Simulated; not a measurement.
## Sb_F (−1) in a 72-atom cell of MgF2 (P4_2/mnm)

Aim: the structure, spin and electronic states of Sb_F in MgF2 (P4_2/mnm) with charge −1. The model is a cell of 72 host atoms with 1 F taken out and 1 Sb put in.

Main program and level: unnamed code; plane-wave PAW DFT, PBEsol; relaxation and single points of a defect supercell at fixed charge in a uniform background.

### Step 1. Set-up

The cell holds 72 atoms: 24 Mg, 47 F and 1 Sb. Its edges and angles: a = 9.279 Å, b = 9.279 Å, c = 9.191 Å, α = 90.0°, β = 90.0°, γ = 90.0°. It derives from MgF2 (space group P4_2/mnm). Nearest the centre at fractional (0.402, 0.598, 0.500): Sb28 at 0.00 Å, Mg25 at 1.99 Å, Mg62 at 2.00 Å, Mg68 at 2.00 Å, F48 at 2.58 Å, F35 at 2.82 Å, F9 at 2.82 Å, F29 at 2.82 Å. The cell carries charge −1.

As a file:

```xyz
72
Lattice="9.2787 0.0000 0.0000 0.0000 9.2787 0.0000 0.0000 0.0000 9.1909" Properties=species:S:1:pos:R:3 pbc="T T T"
Mg    2.3197    2.3197    1.5318
Mg    0.0000    0.0000    0.0000
F     3.2315    3.2315    0.0000
F     3.7276    0.9118    1.5318
F     1.4079    1.4079    0.0000
F     0.9118    3.7276    1.5318
Mg    2.3197    2.3197    4.5955
Mg    0.0000    0.0000    3.0636
F     3.2315    3.2315    3.0636
F     3.7276    0.9118    4.5955
F     1.4079    1.4079    3.0636
F     0.9118    3.7276    4.5955
Mg    2.3197    2.3197    7.6591
Mg    0.0000    0.0000    6.1273
F     3.2315    3.2315    6.1273
F     3.7276    0.9118    7.6591
F     1.4079    1.4079    6.1273
F     0.9118    3.7276    7.6591
Mg    2.3197    6.9591    1.5318
Mg    0.0000    4.6394    0.0000
F     3.2315    7.8709    0.0000
F     3.7276    5.5512    1.5318
F     1.4079    6.0472    0.0000
F     0.9118    8.3669    1.5318
Mg    2.3197    6.9591    4.5955
Mg    0.0000    4.6394    3.0636
F     3.2315    7.8709    3.0636
Sb    3.7276    5.5512    4.5955
F     1.4079    6.0472    3.0636
F     0.9118    8.3669    4.5955
Mg    2.3197    6.9591    7.6591
Mg    0.0000    4.6394    6.1273
F     3.2315    7.8709    6.1273
F     3.7276    5.5512    7.6591
F     1.4079    6.0472    6.1273
F     0.9118    8.3669    7.6591
Mg    6.9591    2.3197    1.5318
Mg    4.6394    0.0000    0.0000
F     7.8709    3.2315    0.0000
F     8.3669    0.9118    1.5318
F     6.0472    1.4079    0.0000
F     5.5512    3.7276    1.5318
Mg    6.9591    2.3197    4.5955
Mg    4.6394    0.0000    3.0636
F     7.8709    3.2315    3.0636
F     8.3669    0.9118    4.5955
F     6.0472    1.4079    3.0636
F     5.5512    3.7276    4.5955
Mg    6.9591    2.3197    7.6591
Mg    4.6394    0.0000    6.1273
F     7.8709    3.2315    6.1273
F     8.3669    0.9118    7.6591
F     6.0472    1.4079    6.1273
F     5.5512    3.7276    7.6591
Mg    6.9591    6.9591    1.5318
Mg    4.6394    4.6394    0.0000
F     7.8709    7.8709    0.0000
F     8.3669    5.5512    1.5318
F     6.0472    6.0472    0.0000
F     5.5512    8.3669    1.5318
Mg    6.9591    6.9591    4.5955
Mg    4.6394    4.6394    3.0636
F     7.8709    7.8709    3.0636
F     8.3669    5.5512    4.5955
F     6.0472    6.0472    3.0636
F     5.5512    8.3669    4.5955
Mg    6.9591    6.9591    7.6591
Mg    4.6394    4.6394    6.1273
F     7.8709    7.8709    6.1273
F     8.3669    5.5512    7.6591
F     6.0472    6.0472    6.1273
F     5.5512    8.3669    7.6591
```

The host's dielectric constants go in as inputs: (2.03, 2.03, 2.06) for the electrons alone, (5.73, 5.73, 4.84) with the ions, from a response run on this crystal (DFPT, PBEsol) at that run's own cell.

The cell's shortest repeat is 9.2 Å.

Spin is on, and the cell's moment is fixed at 1 μB.

### Step 2. Relaxation, PBEsol

Each atom starts 0.05 Å or so off its site in a random direction: a symmetric start keeps its symmetry, and would miss off-centre moves and Jahn–Teller distortions. Forces are taken at one point at (¼, ¼, ¼). The cell holds 1 electron more than the neutral one, with a uniform background that keeps it neutral on the whole. The electron count is odd, so at least one spin is unpaired; this run locks the moment at 1 μB.

qm1_M1.relax/input.yaml

```yaml
crystal:
  lattice:
    - [4.63936861, 0.0, 0.0]
    - [0.0, 4.63936861, 0.0]
    - [0.0, 0.0, 3.06364118]
  atoms:
    - { symbol: Mg, position: [0.5, 0.5, 0.5] }
    - { symbol: Mg, position: [0.0, 0.0, 0.0] }
    - { symbol: F, position: [0.69653738, 0.69653738, 0.0] }
    - { symbol: F, position: [0.80346262, 0.19653738, 0.5] }
    - { symbol: F, position: [0.30346262, 0.30346262, 0.0] }
    - { symbol: F, position: [0.19653738, 0.80346262, 0.5] }
  supercell: [2, 2, 3]
  defects: [{ substitution: { at: 27, symbol: Sb } }]
total_charge: -1
basis:
  ecutwfc: 420
  xc_grid: 2
hamiltonian:
  xc: pbesol
  pseudopotentials: { kind: paw, paw: { folder: soft_1 }, xc_functional: pbe }
kpoints:
  mp_grid: { grid: [1, 1, 1], shift: [0.25, 0.25, 0.25] }
magnetization:
  spin_polarized: true
  initial_magnetization: 1
  spin_locking: { lock_magnetization: hard }
scf:
  occupations: { method: fixed }
  max_iter: 100
output:
  forces: true
  charged_corrections: { epsilon: [2.03, 2.03, 2.06], static_epsilon: [5.73, 5.73, 4.84] }
relax:
  f_tol: 0.02
  max_steps: 80
  random_displacement: { amplitude: 0.05, seed: 7305 }
checkpoint:
  write: "../qm1_M1.relax.run"
  compress: false
  write_wavefunctions: true
  write_every: 100000
```

The run is started by

```sh
$ dft run input.yaml --threads 4 --pin off --max-ram 15073MiB --backend cpu --events-out ev --progress --plain --runs-dir out
```

Numbers of over 12 decimals in the logs are rounded to 6 here.

Output:

```text
[... repeated set-up lines and file paths are left out, and long positions are rounded to six places ...]
Engine: dft, x86_64-unknown-linux-gnu
Pseudopotentials: kind: paw
Pseudopotential: Mg, paw, valence charge 10, recommended cutoff 420 eV (normal), soft_1/Mg.paw
Pseudopotential: F, paw, valence charge 7, recommended cutoff 420 eV (normal), soft_1/F.paw
Pseudopotential: Sb, paw, valence charge 15, recommended cutoff 420 eV (normal), soft_1/Sb.paw
Functional definition: PBEsol
  exchange = pbesol_x
  correlation = pbesol_c
Crystal: 72 atoms, lattice volume = 791.292 Å³
Basis set: ecut = 420 eV, 15483 PW (Γ), exchange–correlation on 128×128×128 points (8 copies of the dense FFT grid, shifted against one another)
Bands: 365, of which v1, the nominal top of the filled ones, is band 293 counted from 1 (292 counted from 0)
Symmetry: 1 space group operations
k-points: 1
Non-local potential: Mg, projectors of the file, l = 0: 3, l = 1: 2, l = 2: 1
Non-local potential: F, projectors of the file, l = 0: 2, l = 1: 2, l = 2: 1
Non-local potential: Sb, projectors of the file, l = 0: 2, l = 1: 2, l = 2: 2, l = 3: 1
PAW form: soft (Blöchl's): semilocal exchange-correlation on the pseudo side does not see the compensation charge
PAW frozen core: Mg, regenerated for the run's functional, and the local potential with it (the file was generated under x = pbe(κ = 0.804, μ = 0.219515), c = pbe(β = 0.066725))
PAW frozen core: F, regenerated for the run's functional, and the local potential with it (the file was generated under x = pbe(κ = 0.804, μ = 0.219515), c = pbe(β = 0.066725))
PAW frozen core: Sb, regenerated for the run's functional, and the local potential with it (the file was generated under x = pbe(κ = 0.804, μ = 0.219515), c = pbe(β = 0.066725))
PAW one-centre angular grid: Mg, 110 points (default); XC on 64 Gauss nodes
PAW one-centre angular grid: F, 110 points (default); XC on 64 Gauss nodes
PAW one-centre angular grid: Sb, 590 points (default); XC on 64 Gauss nodes
Initial density: superposition of atomic densities (chi_scale 0.1, normalization cell, long waves 11 % of neutral atoms scaled as one to the charged cell's electrons (reshape's long-wave potential 1.11 eV rms, cloud 1.98 Å wide))
Starting moments: Σ|m| = 1 μB on 72 of 72 sites
Initial wavefunctions: pseudopotential atomic-orbital guess
Functional: x = pbesol(κ = 0.804, μ = 0.123457), c = pbesol(β = 0.046)
SCF iter   1: F=—  HF=-90065.538480 eV  |F-HF|=—  |Δ(HF+E_count)|=         —  Δρ=6.78e-2 (↑6.47e-2 ↓6.78e-2)  dr2=1.65e2  dr2_m=1.91e-1  M=1.000 μB ∫|m|=1.053 μB  β_m=0.30  ethr=3.10e-3  ⟨swp⟩=6.0  Hψ=2744  notcnv=0  defer=136
preconditioner: auto → Resta (q_TF=auto, 2.594 Å⁻¹)  ε∞=3.1  [insulator: Δε(μ)=0.162 eV  Ē_g=17.726 eV  n_scr=250 (ndim 8)  ℏωp=25.8 eV  f_vac=0.004  ε∞_Penn≈3.1]
spin=Collinear: Resta preconditioning applied to the charge; magnetization (m = ρ↑ − ρ↓) channel mixes plain (no charge-response kernel on spin).
SCF iter   2: F=—  HF=-90029.667147 eV  |F-HF|=—  |Δ(HF+E_count)|=    3.59e1  Δρ=3.53e-2 (↑3.47e-2 ↓3.53e-2)  dr2=5.17e1  dr2_m=1.29e-1  M=1.000 μB ∫|m|=1.094 μB  β_m=0.45  ethr=3.10e-3  ⟨swp⟩=3.5  Hψ=1336  notcnv=0  defer=140
SCF iter   3: F=—  HF=-90014.946280 eV  |F-HF|=—  |Δ(HF+E_count)|=    1.47e1  Δρ=1.37e-2 (↑1.32e-2 ↓1.37e-2)  dr2=9.24e0  dr2_m=2.22e-2  M=1.000 μB ∫|m|=1.074 μB  β_m=0.56  ethr=3.10e-3  ⟨swp⟩=3.0  Hψ=1334  notcnv=0  defer=139
SCF iter   4: F=—  HF=-90012.184196 eV  |F-HF|=—  |Δ(HF+E_count)|=    2.76e0  Δρ=5.57e-3 (↑5.57e-3 ↓4.99e-3)  dr2=7.95e-1  dr2_m=7.27e-3  M=1.000 μB ∫|m|=1.085 μB  β_m=0.57  ethr=1.58e-3  ⟨swp⟩=3.0  Hψ=1079  notcnv=0  defer=140
SCF iter   5: F=—  HF=-90012.021220 eV  |F-HF|=—  |Δ(HF+E_count)|=   1.63e-1  Δρ=2.14e-3 (↑1.97e-3 ↓2.14e-3)  dr2=1.24e-1  dr2_m=2.75e-3  M=1.000 μB ∫|m|=1.081 μB  β_m=0.69  ethr=1.36e-4  ⟨swp⟩=2.0  Hψ=1139  notcnv=0  defer=140
SCF iter   6: F=—  HF=-90012.029717 eV  |F-HF|=—  |Δ(HF+E_count)|=   8.50e-3  Δρ=5.73e-4 (↑5.73e-4 ↓5.64e-4)  dr2=1.32e-2  dr2_m=1.56e-4  M=1.000 μB ∫|m|=1.072 μB  β_m=0.80  ethr=2.13e-5  ⟨swp⟩=2.5  Hψ=1276  notcnv=0  defer=140
SCF iter   7: F=—  HF=-90012.033259 eV  |F-HF|=—  |Δ(HF+E_count)|=   3.54e-3  Δρ=2.67e-4 (↑2.62e-4 ↓2.67e-4)  dr2=1.38e-3  dr2_m=4.46e-6  M=1.000 μB ∫|m|=1.067 μB  β_m=0.76  ethr=2.25e-6  ⟨swp⟩=3.0  Hψ=970  notcnv=0  defer=141
SCF iter   8: F=—  HF=-90012.035224 eV  |F-HF|=—  |Δ(HF+E_count)|=   1.96e-3  Δρ=1.05e-4 (↑1.02e-4 ↓1.05e-4)  dr2=2.32e-4  dr2_m=1.13e-6  M=1.000 μB ∫|m|=1.067 μB  β_m=0.78  ethr=2.35e-7  ⟨swp⟩=2.0  Hψ=1005  notcnv=0  defer=141
SCF iter   9: F=—  HF=-90012.035316 eV  |F-HF|=—  |Δ(HF+E_count)|=   9.25e-5  Δρ=2.22e-5 (↑2.19e-5 ↓2.22e-5)  dr2=1.79e-5  dr2_m=1.40e-7  M=1.000 μB ∫|m|=1.067 μB  β_m=0.80  ethr=3.96e-8  ⟨swp⟩=2.0  Hψ=913  notcnv=0  defer=141
SCF iter  10: F=-90012.035327 eV  HF=-90012.035327 eV  |F-HF|=3.21e-7  |Δ(HF+E_count)|=   1.01e-5  Δρ=7.94e-6 (↑7.58e-6 ↓7.94e-6)  dr2=1.48e-6  dr2_m=1.11e-8  M=1.000 μB ∫|m|=1.067 μB  ethr=1.71e-9  ⟨swp⟩=4.0  Hψ=2287  notcnv=0
SCF 1 converged in 10 iterations: F = -90012.035327 eV  dr2 = 1.48e-6
  greatest PAW one-centre occupation: 1.001 electrons in one spin orbital (limit 2), on the Mg atom at site 24 (counted from 0), in its partial waves of l = 1
relax step   1: F+E_penalty+E_count = -90012.03532684 eV  Δ(F+E_penalty+E_count) = +0.000e0 eV  max|allowed force component| = 9.928e0 eV/Å  Δτ_max = 0.0000 Å  (10 SCF iters, dr2 threshold 1.00e-5 eV, accepted)
[... the SCF cycles and remarks between the steps are left out from here to the last step ...]
relax step   2: F+E_penalty+E_count = -90016.89166857 eV  Δ(F+E_penalty+E_count) = -4.856e0 eV  max|allowed force component| = 4.739e0 eV/Å  Δτ_max = 0.1935 Å  (6 SCF iters, dr2 threshold 1.00e-4 eV, accepted)
relax step   3: F+E_penalty+E_count = -90019.97733864 eV  Δ(F+E_penalty+E_count) = -3.086e0 eV  max|allowed force component| = 3.202e0 eV/Å  Δτ_max = 0.2000 Å  (6 SCF iters, dr2 threshold 1.00e-4 eV, accepted)
relax step   4: F+E_penalty+E_count = -90021.41284415 eV  Δ(F+E_penalty+E_count) = -1.436e0 eV  max|allowed force component| = 8.088e-1 eV/Å  Δτ_max = 0.1948 Å  (6 SCF iters, dr2 threshold 1.00e-4 eV, accepted)
relax step   5: F+E_penalty+E_count = -90021.66905113 eV  Δ(F+E_penalty+E_count) = -2.562e-1 eV  max|allowed force component| = 2.443e-1 eV/Å  Δτ_max = 0.2000 Å  (7 SCF iters, dr2 threshold 4.17e-5 eV, accepted)
[...]
relax step  11: F+E_penalty+E_count = -90022.25373904 eV  Δ(F+E_penalty+E_count) = -5.040e-2 eV  max|allowed force component| = 2.902e-1 eV/Å  Δτ_max = 0.1045 Å  (6 SCF iters, dr2 threshold 1.53e-5 eV, accepted)
relax step  12: F+E_penalty+E_count = -90022.37982655 eV  Δ(F+E_penalty+E_count) = -1.261e-1 eV  max|allowed force component| = 2.464e-1 eV/Å  Δτ_max = 0.2000 Å  (6 SCF iters, dr2 threshold 2.61e-5 eV, accepted)
relax step  13: F+E_penalty+E_count = -90022.37902639 eV  Δ(F+E_penalty+E_count) = +8.002e-4 eV  max|allowed force component| = 3.173e-1 eV/Å  Δτ_max = 0.1745 Å  (6 SCF iters, dr2 threshold 4.38e-5 eV, rejected (line search))
relax step  14: F+E_penalty+E_count = -90022.41344386 eV  Δ(F+E_penalty+E_count) = -3.362e-2 eV  max|allowed force component| = 5.669e-2 eV/Å  Δτ_max = 0.0872 Å  (8 SCF iters, accepted)
relax step  15: F+E_penalty+E_count = -90022.41684199 eV  Δ(F+E_penalty+E_count) = -3.398e-3 eV  max|allowed force component| = 5.706e-2 eV/Å  Δτ_max = 0.0431 Å  (8 SCF iters, accepted)
relax step  16: F+E_penalty+E_count = -90022.41805207 eV  Δ(F+E_penalty+E_count) = -1.210e-3 eV  max|allowed force component| = 2.106e-2 eV/Å  Δτ_max = 0.0237 Å  (7 SCF iters, accepted)
SCF iter   1: F=—  HF=-90022.417204 eV  |F-HF|=—  |Δ(HF+E_count)|=         —  Δρ=3.48e-4 (↑3.02e-4 ↓3.48e-4)  dr2=3.24e-3  dr2_m=5.59e-5  M=1.000 μB ∫|m|=1.081 μB  β_m=0.30  ethr=5.34e-6  ⟨swp⟩=5.0  Hψ=1403  notcnv=0  defer=141
SCF iter   2: F=—  HF=-90022.416672 eV  |F-HF|=—  |Δ(HF+E_count)|=   5.32e-4  Δρ=2.26e-4 (↑1.99e-4 ↓2.26e-4)  dr2=1.20e-3  dr2_m=2.42e-5  M=1.000 μB ∫|m|=1.081 μB  β_m=0.52  ethr=5.54e-7  ⟨swp⟩=2.0  Hψ=1176  notcnv=0  defer=141
SCF iter   3: F=—  HF=-90022.416421 eV  |F-HF|=—  |Δ(HF+E_count)|=   2.51e-4  Δρ=4.77e-5 (↑4.32e-5 ↓4.77e-5)  dr2=3.77e-5  dr2_m=1.08e-6  M=1.000 μB ∫|m|=1.081 μB  β_m=0.64  ethr=2.05e-7  ⟨swp⟩=2.5  Hψ=1264  notcnv=0  defer=139
SCF iter   4: F=—  HF=-90022.418246 eV  |F-HF|=—  |Δ(HF+E_count)|=   1.82e-3  Δρ=2.02e-5 (↑1.93e-5 ↓2.02e-5)  dr2=6.65e-6  dr2_m=3.87e-8  M=1.000 μB ∫|m|=1.081 μB  β_m=0.61  ethr=6.45e-9  ⟨swp⟩=2.0  Hψ=1119  notcnv=0  defer=136
SCF iter   5: F=—  HF=-90022.418245 eV  |F-HF|=—  |Δ(HF+E_count)|=   7.95e-7  Δρ=3.58e-6 (↑3.52e-6 ↓3.58e-6)  dr2=3.01e-7  dr2_m=6.98e-9  M=1.000 μB ∫|m|=1.081 μB  β_m=0.80  ethr=1.14e-9  ⟨swp⟩=2.0  Hψ=1119  notcnv=0  defer=136
SCF iter   6: F=-90022.418246 eV  HF=-90022.418246 eV  |F-HF|=1.79e-8  |Δ(HF+E_count)|=   1.03e-7  Δρ=1.57e-6 (↑1.56e-6 ↓1.57e-6)  dr2=4.64e-8  dr2_m=4.56e-10  M=1.000 μB ∫|m|=1.081 μB  ethr=1.71e-11  ⟨swp⟩=4.0  Hψ=2297  notcnv=0
SCF 17 converged in 6 iterations: F = -90022.418246 eV  dr2 = 4.64e-8
relax step  17: F+E_penalty+E_count = -90022.41824551 eV  Δ(F+E_penalty+E_count) = -1.934e-4 eV  max|allowed force component| = 3.604e-3 eV/Å  Δτ_max = 0.0085 Å  (6 SCF iters, accepted)
NSCF: frozen V_eff on 1 k-points
the band table was solved once a step of the walk had ended and its energy, with any forces and stress, was formed, with the checks that follow a solve (3043 applications of the Hamiltonian). They found nothing against the state; [...]
SCF converged after 6 iterations
Stability checked in part: among states of this total moment the steps that led to this state did not find it unstable. No probe was made; neither looks for a lower state of another moment (fixed_total_moment; see scf.lower_state_search)
Magnetization: 1.0000 μB (293.0000 up, 292.0000 down)
Absolute magnetization: 1.0791 μB (∫|ρ↑−ρ↓|, with the PAW one-centre terms)
Spin contamination: 0.0029 ħ² per cell (⟨S²⟩ above its minimum at these occupations)
Per-site moments (μB) at R_I (Å): [(5.358994793857863e-6, 0.803567), (1.3142888382697435e-5, 0.803430), (0.000421735, 0.821793), [... 69 left out ...]
Free energy (F): -90022.418246 eV
Harris-Foulkes:  -90022.418246 eV  (|F-HF|=1.79e-8)
Internal energy: -90022.418246 eV  (E = F + TS)
E sigma→0 (E₀):  -90022.418246 eV
Fermi energy:    7.148460 (↑ 7.069217, ↓ 7.148460) eV
--- Per-component energies (eV) ---
  E_band       = -9816.016631
  E_kinetic    = 11243.620026
  E_local      = -66666.506398  (includes V_loc(G=0)·N_el)
  E_nonlocal   = 9198.820142
  E_hartree    = 23390.848568
  E_xc         = -4343.773935
  E_vxc        = -5575.435925  (∫ρ·V_xc dr)
  E_paw        = -20746.661437  (= ΣΔE_a)
  E_vpaw       = -4798.242614  (= ΣTr[D̂ρ^β])
  E_aug_tail   = 0.028749  (compensation charges beyond the density's cutoff)
  E_ewald      = -42102.533317
  E_core_change = 3.739356  (= ΣΔE_core)
  E_smearing   = -0.000000  (= −TS)
  E_closure    = -0.000000  (closes the sum)
  E_deformation_potential = -13.291366  (in the stress; not in F)
  Σ components = -90022.418246   (vs F -90022.418246, Δ=0.00e0)
--- Forces (eV/Å), atoms counted from 1 ---
  atom   1  Mg    -0.00157229     0.00029111    -0.00048911
  atom   2  Mg    -0.00058399     0.00070313     0.00006703
  [... 12 atoms left out ...]
  atom  15  F      0.00001092     0.00045580    -0.00044292
  [... 9 atoms left out ...]
  atom  25  Mg    -0.00199785     0.00089857    -0.00110236
  [... 2 atoms left out ...]
  atom  28  Sb     0.00065861    -0.00262059    -0.00097351
  atom  29  F     -0.00117211    -0.00090561    -0.00022489
  [... 3 atoms left out ...]
  atom  33  F      0.00327587     0.00170785    -0.00105996
  [... 1 atom left out ...]
  atom  35  F     -0.00062261    -0.00044904    -0.00084694
  [... 12 atoms left out ...]
  atom  48  F     -0.00046492    -0.00054895    -0.00007567
  [... 13 atoms left out ...]
  atom  62  Mg     0.00239262    -0.00020224     0.00108699
  [... 5 atoms left out ...]
  atom  68  Mg     0.00104183    -0.00039410    -0.00036630
  [... 2 atoms left out ...]
  atom  71  F      0.00013420     0.00093551    -0.00043214
  [... 1 atom left out ...]
  max |Σ_I F_I| component: 1.39e-4 eV/Å
--- Charged-cell corrections in eV (Makov–Payne, q = -1.000 e, ε = [5.730, 5.730, 4.840]) ---
  F (periodic)     = -90022.418246  (uncorrected; the corrections below are reported, never added to it)
  E_corr1          = +0.406973  (monopole, q²α_M/2ε̄L, of the cell on which ε is isotropic)
  F Makov-Payne    = -90022.011273  (F + E_corr1; no measured alignment; for a localised charge, not one spread in a band: unchecked)
  no potential alignment in this run, which stands beside a crystal: run the host's input off dft write-host-input, and read the two finished runs by dft place-levels (neither reads a slab, a wire or a sheet, whose cell leaves a vacuum)
--- Band table (eV) ---
  k-point 0 ↑: bands = ["-68.2342", "-68.2324", "-68.1453", "-68.0240", [... 357 left out ...] "18.1417", "18.1977", "18.2449", "18.2832"]
  k-point 0 ↓: bands = ["-68.2342", "-68.2323", "-68.1459", "-68.0240", [... 357 left out ...] "18.1642", "18.2386", "18.2601", "18.2997"]
--- Relaxed structure (17 steps of the walk, 16 accepted, 0 SCFs on fresh bases) ---
  F+E_penalty+E_count = -90022.41824551 eV   max|allowed force component| = 3.604e-3 eV/Å
  atoms:
    - { symbol: Mg, position: [0.255557, 0.245560, 0.165623] }
    - { symbol: Mg, position: [-0.003091, 0.000543, 0.000443] }
    [... 12 atoms left out ...]
    - { symbol: F, position: [0.348607, 0.348926, 0.668770] }
    [... 9 atoms left out ...]
    - { symbol: Mg, position: [0.138622, 0.709740, 0.500486] }
    [... 2 atoms left out ...]
    - { symbol: Sb, position: [0.419307, 0.711865, 0.502075] }
    - { symbol: F, position: [0.130161, 0.643398, 0.303472] }
    [... 3 atoms left out ...]
    - { symbol: F, position: [0.322587, 0.902636, 0.717250] }
    [... 1 atom left out ...]
    - { symbol: F, position: [0.129864, 0.643031, 0.697326] }
    [... 12 atoms left out ...]
    - { symbol: F, position: [0.597849, 0.382698, 0.500081] }
    [... 13 atoms left out ...]
    - { symbol: Mg, position: [0.512723, 0.488970, 0.331021] }
    [... 5 atoms left out ...]
    - { symbol: Mg, position: [0.513944, 0.487622, 0.669912] }
    [... 2 atoms left out ...]
    - { symbol: F, position: [0.688401, 0.624009, 0.673967] }
    [... 1 atom left out ...]
```

It took 5.5 min on 4 threads of Intel Xeon Platinum 8175M at 2.50GHz (Skylake/Cascade Lake), shared host; peak memory 3.3 GiB; 21 min of CPU time.

Relaxation path:

| step | energy less that of the first step (eV) | largest force component (eV/Å) |
| --- | --- | --- |
| 1 | 0.0000 | 9.9276 |
| 2 | -4.8563 | 4.7393 |
| 3 | -7.9420 | 3.2016 |
| 4 | -9.3775 | 0.8088 |
| 5 | -9.6337 | 0.2443 |
| 6 | -9.7133 | 0.1872 |
| 7 | -9.7336 | 0.4665 |
| 8 | -9.7971 | 0.5610 |
| 9 | -9.9632 | 0.3985 |
| 10 | -10.1680 | 0.2220 |
| 11 | -10.2184 | 0.2902 |
| 12 | -10.3445 | 0.2464 |
| 13 | -10.3437 | 0.3173 |
| 14 | -10.3781 | 0.0567 |
| 15 | -10.3815 | 0.0571 |
| 16 | -10.3827 | 0.0211 |
| 17 | -10.3829 | 0.0036 |

Relaxation step 13 was tried and not accepted.

The atoms that moved most (Å, from the sites as typed, ahead of the random displacement, the mean shift of all atoms taken out):

| atom | dx | dy | dz | length |
| --- | --- | --- | --- | --- |
| Mg25 | -1.037 | -0.376 | 0.002 | 1.103 |
| Sb28 | 0.160 | 1.051 | 0.017 | 1.064 |
| F33 | -0.242 | 0.502 | 0.463 | 0.724 |
| F27 | -0.204 | 0.455 | -0.436 | 0.663 |
| F66 | 0.406 | 0.444 | -0.015 | 0.601 |
| F71 | 0.337 | -0.260 | 0.065 | 0.430 |
| F65 | 0.330 | -0.250 | -0.065 | 0.419 |
| F35 | -0.206 | -0.083 | 0.280 | 0.357 |

The largest force component ends at 0.0036 eV/Å, within the tolerance of 0.02 eV/Å. The energy fell by 10.38 eV, counted from the randomly displaced start.

Neighbours of Sb28 at the end:

| atom | distance (Å) |
| --- | --- |
| Mg25 | 2.605 |
| Mg68 | 2.735 |
| Mg62 | 2.739 |
| F27 | 2.766 |
| F33 | 2.802 |
| Mg61 | 2.985 |
| F66 | 3.026 |
| F71 | 3.065 |
| F65 | 3.074 |

(Part 1 of 2 ends here.)

[Logs are printed without paths, hosts, clocks, repeated set-up lines and the standing remarks that a program may print on its own settings, such as how far it seeks lower states.]

[Hosts, paths, dates, database ids (printed as entryN), source tags and the programs' standing remarks are cut or masked in the printed files.]

[A defect's name tells the site on which it was built; relaxed atoms can leave that site.]

[For some hosts the program warned that the k-mesh of the response run may be too coarse for force constants and the static dielectric constant; such warnings are not shown here.]
